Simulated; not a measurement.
# AlN (F-43m): Nb_Al, q = −1, part 2 of 2

How does the lattice of AlN (F-43m) respond to Nb_Al at charge −1, and which states lie at the filling edge? The model is a cell of 54 host atoms with 1 Al taken out and 1 Nb put in.

Plane-wave PAW DFT, r2SCAN; relaxation and single points of a defect supercell at fixed charge in a uniform background.

So far: Set-up; Relaxing the atoms, r2SCAN.

**3. Single point on the relaxed structure**

Level of this step: plane-wave PAW DFT, r2SCAN; single point of a charged defect supercell on the structure relaxed with r2SCAN; PAW set soft_1.

Defect states can disperse in a cell of this size, so the energy is taken again at a 2×2×2 shifted mesh, on the relaxed structure. This run also reports how far each state near the gap is spread, and the spin density at the nuclei.

The sampling is now a 2×2×2 shifted mesh.

The input, qm1_M1.point/input.yaml:

```yaml
crystal:
  checkpoint: "../qm1_M1.relax.run"
  host: checkpoint
total_charge: -1
basis:
  ecutwfc: 500
  xc_grid: 2
hamiltonian:
  xc: r2scan
  pseudopotentials: { kind: paw, paw: { folder: soft_1 } }
kpoints:
  mp_grid: { grid: [2, 2, 2], shift: [0.5, 0.5, 0.5] }
magnetization:
  spin_polarized: true
  initial_magnetization: 1
  spin_locking: { lock_magnetization: hard }
scf:
  occupations: { method: fermi_dirac, width: 0.01 }
  max_iter: 80
output:
  forces: true
  eigenvalues: true
  charged_corrections:
    epsilon: 4.64
    static_epsilon: 8.51
    defect_position: [0.333333, 0.666667, 0.666667]
  eigenstates: { localisation: true }
  populations: true
  efg: {}
  band_densities: [{ bands: [v1, v1] }, { bands: [c1, c1] }]
  write_density: true
  write_potential: true
  volumetric_format: npy
  elf: true
checkpoint:
  read: "../qm1_M1.relax.run"
  write: "../qm1_M1.point.run"
  compress: false
  write_wavefunctions: false
  write_every: 100000
```

Started as:

```
> dft run input.yaml --threads 4 --pin off --max-ram 7536MiB --backend cpu --events-out ev --progress --plain --runs-dir out
```

Numbers of over 12 decimals in the logs are rounded to 6 here.

The log of the run:

```text
[...]
crystal.checkpoint: the structure is that of <dir>, a `relax` run, at its step 7: its result, under r2scan at a charge of -1 e; 54 atoms read, 1 with a starting moment; crystal.structure_sha256 for this input is
Nb: output.efg is read without spin–orbit coupling, which moves field gradients at and beside such atoms by some per cent and up to a factor of two; PAW files take it under magnetization.noncollinear and magnetization.spin_orbit
[...]
Crystal: 54 atoms, lattice volume = 563.102 Å³
Basis set: ecut = 500 eV, 14331 PW (Γ), exchange–correlation on 144×144×144 points (8 copies of the dense FFT grid, shifted against one another)
Bands: 168, of which v1, the nominal top of the filled ones, is band 114 counted from 1 (113 counted from 0)
Symmetry: 1 space group operations
[...]
k-points: 4 of 8 (time reversal used)
[...]
Stability of the state it starts from, as read at its close in the collinear treatment: not read, because the mixer in use, unlike msr1, does not test its closes by its own steps (another_mixer); its run was given moments
Starting moments: Σ|m| = 1 μB on 1 of 54 sites; this step starts from the density that it was given
[...]
SCF iter  12: F=-29075.498638 eV  HF=-29075.498638 eV  |F-HF|=2.27e-9  |Δ(HF+E_count)|=   2.40e-8  Δρ=1.09e-6 (↑1.09e-6 ↓9.06e-7)  dr2=1.48e-8  dr2_τ=1.47e-10  dr2_m=6.00e-10  M=1.000 μB ∫|m|=2.357 μB  ethr=2.72e-11  ⟨swp⟩=7.0  Hψ=5826  notcnv=0
SCF 1 converged in 12 iterations: F = -29075.498638 eV  dr2 = 1.48e-8
[...]
this state was not tested for a lower state beside it, because the mixer in use, unlike msr1, does not test its closes by its own steps (another_mixer; see scf.mixing.algorithm and scf.lower_state_search)
SCF converged after 12 iterations
Magnetization: 1.0000 μB (114.0000 up, 113.0000 down)
Absolute magnetization: 2.3927 μB (∫|ρ↑−ρ↓|, with the PAW one-centre terms)
[...]
Per-site moments (μB) at R_I (Å): [(-0.000624044, 0.769811), (-0.00140255, 0.777588), (0.000512805, 0.779018), [... 51 left out ...]
Free energy (F): -29075.498638 eV
[...]
Internal energy: -29075.498638 eV  (E = F + TS)
E sigma→0 (E₀):  -29075.498638 eV
Fermi energy:    11.006830 (↑ 11.006830, ↓ 10.893952) eV
[...]
--- Forces (eV/Å), atoms counted from 1 ---
  atom   1  Al     0.07291568    -0.01412025     0.09711185
  atom   2  N     -0.04649701    -0.01186784    -0.04115368
  [... 10 atoms left out ...]
  atom  13  Al     0.17952114    -0.04878346    -0.13322979
  [... 4 atoms left out ...]
  atom  18  N     -0.12788195     0.07509328    -0.08169868
  [... 6 atoms left out ...]
  atom  25  Al    -0.05084374     0.18081608    -0.14310948
  [... 4 atoms left out ...]
  atom  30  N      0.08112891    -0.12377513    -0.07390026
  atom  31  Al     0.13626896     0.13111681     0.06674113
  [... 1 atom left out ...]
  atom  33  Al     0.04797790     0.04858912    -0.03737939
  atom  34  N      0.04353235     0.03845368     0.00259687
  atom  35  Nb    -0.04433683    -0.03385436     0.20758316
  atom  36  N     -0.03274763    -0.03181543    -0.12694648
  [... 14 atoms left out ...]
  atom  51  Al     0.06346905     0.08283235     0.01958182
  [... 3 atoms left out ...]
  max |Σ_I F_I| component: 9.90e-3 eV/Å
--- PAW observables at the nuclei: V_zz in 10²¹ V/m², potentials from the cell's mean, atoms counted from 1 ---
  [... 24 lines on atoms farther from the defect left out ...]
  atom  13  Al V_zz =    -0.497343   η = 0.2194   by run symmetry: allowed
            electrostatic potential = -1231.279430 V   contact ρ = 10107.905948 e/Å³   contact ρ_s (e/Å³): all electrons +0.074258, valence +0.075694
  [... 8 lines on atoms farther from the defect left out ...]
  atom  18  N  V_zz =    -1.521523   η = 0.7711   by run symmetry: allowed
[...]
atom  25  Al V_zz =    -0.492647   η = 0.2151   by run symmetry: allowed
[...]
atom  30  N  V_zz =    -1.504077   η = 0.7833   by run symmetry: allowed
[...]
atom  31  Al V_zz =    -0.482823   η = 0.4390   by run symmetry: allowed
[...]
atom  33  Al V_zz =    -0.966532   η = 0.6200   by run symmetry: allowed
[...]
atom  34  N  V_zz =    +0.198657   η = 0.0262   by run symmetry: allowed
[...]
atom  35  Nb V_zz =    -6.996937   η = 0.3011   by run symmetry: allowed
[...]
atom  36  N  V_zz =    -1.356372   η = 0.8819   by run symmetry: allowed
[...]
atom  51  Al V_zz =    -1.044623   η = 0.6915   by run symmetry: allowed
[...]
--- Charged-cell corrections in eV (Makov–Payne, q = -1.000 e, ε = 4.640 of the electrons, 8.510 with the ions) ---
[...]
E_corr1          = +0.542727  (monopole, q²α_M/2εL)
  F Makov-Payne    = n/a  (the rows are of the electrons' constant alone; dft place-levels tells what screens the charge)
[...]
--- Band table (eV; the first three rows and the last of 8) ---
[...]
[... further k-points left out ...]
--- Löwdin populations: 54 sites ---
  site symbol       q [e]    m [muB]
     0     Al      1.9009    -0.0037
     1      N      6.0558    -0.0017
  [... 10 atoms left out ...]
    12     Al      1.9692    -0.0630
  [... 4 atoms left out ...]
    17      N      5.9463    -0.0012
  [... 6 atoms left out ...]
    24     Al      1.9692    -0.0631
  [... 4 atoms left out ...]
    29      N      5.9468    -0.0009
    30     Al      1.9693    -0.0637
  [... 1 atom left out ...]
    32     Al      1.9204     0.0172
    33      N      6.0151    -0.0471
    34     Nb     12.1674     1.1623
    35      N      5.9484     0.0006
  [... 14 atoms left out ...]
    50     Al      1.9208     0.0171
  [... 3 atoms left out ...]
  spilling = 0.008275 (of n_electrons = 227.000000)
--- Band densities, each state counted as filled ---
  window                                       electrons  max residual (eV)  cut levels
  bands: [v1, v1]                    1.000000 + 1.000000             2.0e-4           0
  bands: [c1, c1]                    1.000000 + 1.000000             2.1e-4           0
```

It took 2.4 min on 4 threads of Arm Neoverse V1, shared host; peak memory 3 GiB.

In the SCF lines HF is the Harris–Foulkes energy and dr2 the Hartree energy of the density residual, in eV; the loop may stop once dr2 is under the threshold and the program's other checks hold. Hψ counts applications of the Hamiltonian.

Under r2SCAN at a 2×2×2 shifted mesh the largest force component on this structure is 0.21 eV/Å, so it isn't at rest in these settings.

From eigenstates.tsv, first k-point; energies on the run's zero. The participation number counts the atoms that a state is spread over, of 54; bands count from 0.

```
spin  band  energy (eV)  occupation  participation  largest share on  share
down   107        6.706        1.00           27.3               N36   0.07
down   108        6.802        1.00           20.0               N32   0.12
down   109        6.850        1.00           26.9               N18   0.08
down   110        6.952        1.00           27.2               N32   0.08
down   111        6.985        1.00           24.1               N20   0.09
down   112       10.380        1.00            9.7              Nb35   0.25
down   113       11.784        0.00           10.8              Nb35   0.28
down   114       11.851        0.00           13.0              Nb35   0.25
down   115       12.129        0.00           11.0              Nb35   0.28
down   116       12.331        0.00           27.4              Nb35   0.15
down   117       12.371        0.00            6.8              Nb35   0.36
  up   108        6.814        1.00           24.3               N34   0.12
  up   109        6.840        1.00           25.5               N18   0.08
  up   110        6.971        1.00           24.8               N20   0.09
  up   111        6.980        1.00           19.1               N34   0.14
  up   112       10.514        1.00            3.2              Nb35   0.55
  up   113       10.521        1.00            3.1              Nb35   0.56
  up   114       11.587        0.00           10.0              Nb35   0.29
  up   115       11.757        0.00            9.7              Nb35   0.29
  up   116       11.865        0.00            7.0              Nb35   0.35
  up   117       12.227        0.00           47.9              Al11   0.04
  up   118       12.443        0.00           41.5              Nb35   0.08
```

Under r2SCAN at the first k-point of a 2×2×2 shifted mesh, the highest filled state is spin up, spread over 3 of 54 atoms, and the lowest empty one, 1.07 eV above it, is spin up, spread over 10 of 54 atoms.

Löwdin populations of the atoms near the centre, and their excess over far atoms of the same element, which can also hold differences between inequivalent host sites (the log counts sites from 0):

```
atom  distance from the centre (Å)  electrons  excess
Nb35                          0.23     12.167       -
 N34                          2.04      6.015  -0.044
 N36                          2.08      5.948  -0.110
 N30                          2.09      5.947  -0.112
 N18                          2.10      5.946  -0.112
Al25                          3.06      1.969   0.068
Al31                          3.06      1.969   0.068
Al13                          3.07      1.969   0.068
```

The largest moments in the atoms' spheres: Nb35 0.53, N8 -0.03, N14 -0.02, N26 -0.02, N34 -0.02, Al25 0.00 μB.

Spin density in the ac plane at fractional y = 0.667, through the centre, with atoms of Al and Nb within 0.45 Å of it.

Ten even steps from '0' (-0.09 e/Å³) to '9' (0.35 e/Å³), each cell a mean:
```
21111111122222222222222222
21100000112222222222222222
22110000012222222222222222
22211101111222122221222211
12222444432221112222122211
11112599973211111222222221
11112246652111112222222222
22222224553222222222211222
22222247627632222222222222
22222235513543222222222222
22122223332333222212222222
22212222222222222212222222
22221222211111222212222222
22222122111111112212222222
22122212112222211212222222
22211222222222222222211222
22221122222222222222221222
22222222222222222222222222
22222222222222222222222222
21112222222222222222222222
11111111222222222222222211
11111111111222222212211111
22222222111122222222221111
21111111112222222222222211
```
Columns run along a (9.3 Å), rows up along c (9.3 Å). Atoms in or near the plane, at fractional coordinates: Al at (0.00, 0.00), Al at (0.00, 0.33), Al at (0.00, 0.66), Al at (0.33, 0.00), Al at (0.33, 0.33), Nb at (0.32, 0.70), Al at (0.67, 0.00), Al at (0.66, 0.33), Al at (0.67, 0.66).

Valence density in the ac plane at fractional y = 0.667, through the centre, with atoms of Al and Nb within 0.45 Å of it. It is the smooth field of the valence electrons, not physical close to the nuclei.

Ten steps, logarithmic in the rise over the least value, from '0' (0.1 e/Å³) to '9' (4.9 e/Å³), each cell a mean:
```
00233332001222221001222221
22222222222221112222211122
44433333344432112344421013
45543344345553212456542113
46654566655665322356664323
45665689975665432356765422
24555689997555431135665421
02343479998544431013444420
01222247998632221001232221
22221124677532112222221122
44432112344432112344421112
45553212344443112356542112
46665322345654322356654322
45676532245665422356765422
24566531134666531135665420
02344431003455431013444420
00222222001233331001222221
22221112222222122222211112
44432102344431112344421012
45653212355543112356542112
45665322356765322356664322
35666432346766422356765422
24555531134565431135665420
01344431003444430013444420
```
Columns run along a (9.3 Å), rows up along c (9.3 Å). Atoms in or near the plane, at fractional coordinates: Al at (0.00, 0.00), Al at (0.00, 0.33), Al at (0.00, 0.66), Al at (0.33, 0.00), Al at (0.33, 0.33), Nb at (0.32, 0.70), Al at (0.67, 0.00), Al at (0.66, 0.33), Al at (0.67, 0.66).

ELF in the ac plane at fractional y = 0.667, through the centre, with atoms of Al and Nb within 0.45 Å of it. It is the smooth field of the valence electrons, not physical close to the nuclei.

Values, 13 rows by 16 columns, each cell a mean:
```
0.11 0.14 0.37 0.41 0.23 0.09 0.13 0.25 0.28 0.18 0.10 0.12 0.20 0.28 0.22 0.12
0.70 0.62 0.40 0.38 0.37 0.41 0.67 0.62 0.27 0.11 0.46 0.75 0.68 0.34 0.10 0.37
0.73 0.77 0.51 0.32 0.52 0.38 0.56 0.77 0.70 0.28 0.40 0.78 0.79 0.76 0.37 0.30
0.35 0.72 0.62 0.36 0.62 0.50 0.45 0.56 0.76 0.43 0.07 0.50 0.78 0.80 0.62 0.05
0.05 0.19 0.36 0.20 0.57 0.61 0.68 0.28 0.37 0.26 0.05 0.06 0.31 0.49 0.40 0.05
0.53 0.53 0.30 0.16 0.24 0.31 0.30 0.25 0.20 0.15 0.36 0.55 0.49 0.23 0.10 0.26
0.74 0.81 0.73 0.40 0.20 0.48 0.65 0.64 0.47 0.19 0.46 0.78 0.80 0.68 0.28 0.32
0.53 0.80 0.80 0.75 0.18 0.31 0.75 0.80 0.78 0.34 0.18 0.68 0.80 0.81 0.61 0.10
0.08 0.40 0.63 0.62 0.16 0.06 0.27 0.65 0.71 0.39 0.05 0.13 0.52 0.64 0.53 0.05
0.31 0.31 0.21 0.15 0.14 0.28 0.31 0.26 0.23 0.18 0.20 0.32 0.29 0.18 0.14 0.17
0.74 0.80 0.65 0.26 0.21 0.65 0.81 0.72 0.37 0.14 0.47 0.79 0.79 0.54 0.16 0.34
0.66 0.79 0.79 0.68 0.19 0.53 0.80 0.79 0.77 0.33 0.31 0.76 0.79 0.80 0.56 0.18
0.16 0.54 0.64 0.62 0.13 0.12 0.51 0.74 0.76 0.40 0.06 0.31 0.71 0.75 0.65 0.06
```
Columns run along a (9.3 Å), rows up along c (9.3 Å). Atoms in or near the plane, at fractional coordinates: Al at (0.00, 0.00), Al at (0.00, 0.33), Al at (0.00, 0.66), Al at (0.33, 0.00), Al at (0.33, 0.33), Nb at (0.32, 0.70), Al at (0.67, 0.00), Al at (0.66, 0.33), Al at (0.67, 0.66).

From the caveats of place-levels on the r2SCAN run of this state at a 2×2×2 shifted mesh, each cut to its opening words:

- charge −1 (1 μB): its alignment with the host at atomic sites is doubtful: the mean over the far sites moves by +0.1739 eV from their farther parts to their nearer, more than [...]
- charge −1 (1 μB): flagged: stability check not made

**4. Outcome**

| Quantity | Value |
| --- | --- |
| charge | −1 |
| total moment | 1.00 μB, locked in the input |
| energy over the lowest state of this charge, uncorrected | 0.14 eV |
| energy gained in the first finished relaxation of this state as set up | 2.88 eV, from the randomly displaced start |
| largest displacement from the ideal sites | 0.23 Å |
| neighbours of Nb35 | N 2.03, N 2.03, N 2.04, N 2.27, Al 2.88, Al 2.88, Al 2.88 Å |
| move of Nb35 off its site | 0.23 Å |
| highest filled state at the first k-point | spin up, spread over 3 of 54 atoms |
| lowest empty state at the first k-point | 1.07 eV above it, spin up, spread over 10 of 54 atoms |

**Reading.** At charge −1 the cell relaxes by 2.88 eV from its start (a figure that depends in part on that start) in its first finished relaxation; after the last one (r2SCAN) atoms stand up to 0.23 Å from the ideal sites; at the first k-point the highest filled state is spread over 3 of 54 atoms and the lowest empty one lies 1.07 eV above it. place-levels (r2SCAN) holds charge −1 at 3 μB (lowest) and 1 μB (0.13 eV over the lowest), and puts (0/−1) at 3.96 eV above the valence top, with a gap of 3.92 eV. Another run of this charge, with another spin or start, lies 0.14 eV lower under r2SCAN at a 2×2×2 shifted mesh, a margin that sampling or further relaxation can turn. The energy fell by 2.881 eV from the randomly displaced start; against the sites as typed, Nb35 ends farthest off, by 0.23 Å, once the mean shift is taken out. Limits: r2SCAN makes the gap too small and tends to spread out bound carriers; force components of up to 0.21 eV/Å remain in a run at the final settings.

[Logs are printed without paths, hosts, clocks, repeated set-up lines and the standing remarks that a program may print on its own settings, such as how far it seeks lower states.]

[Hosts, paths, dates, database ids (printed as entryN), source tags and the programs' standing remarks are cut or masked in the printed files.]

[A defect's name tells the site on which it was built; relaxed atoms can leave that site.]

[For some hosts the program warned that the k-mesh of the response run may be too coarse for force constants and the static dielectric constant; such warnings are not shown here.]
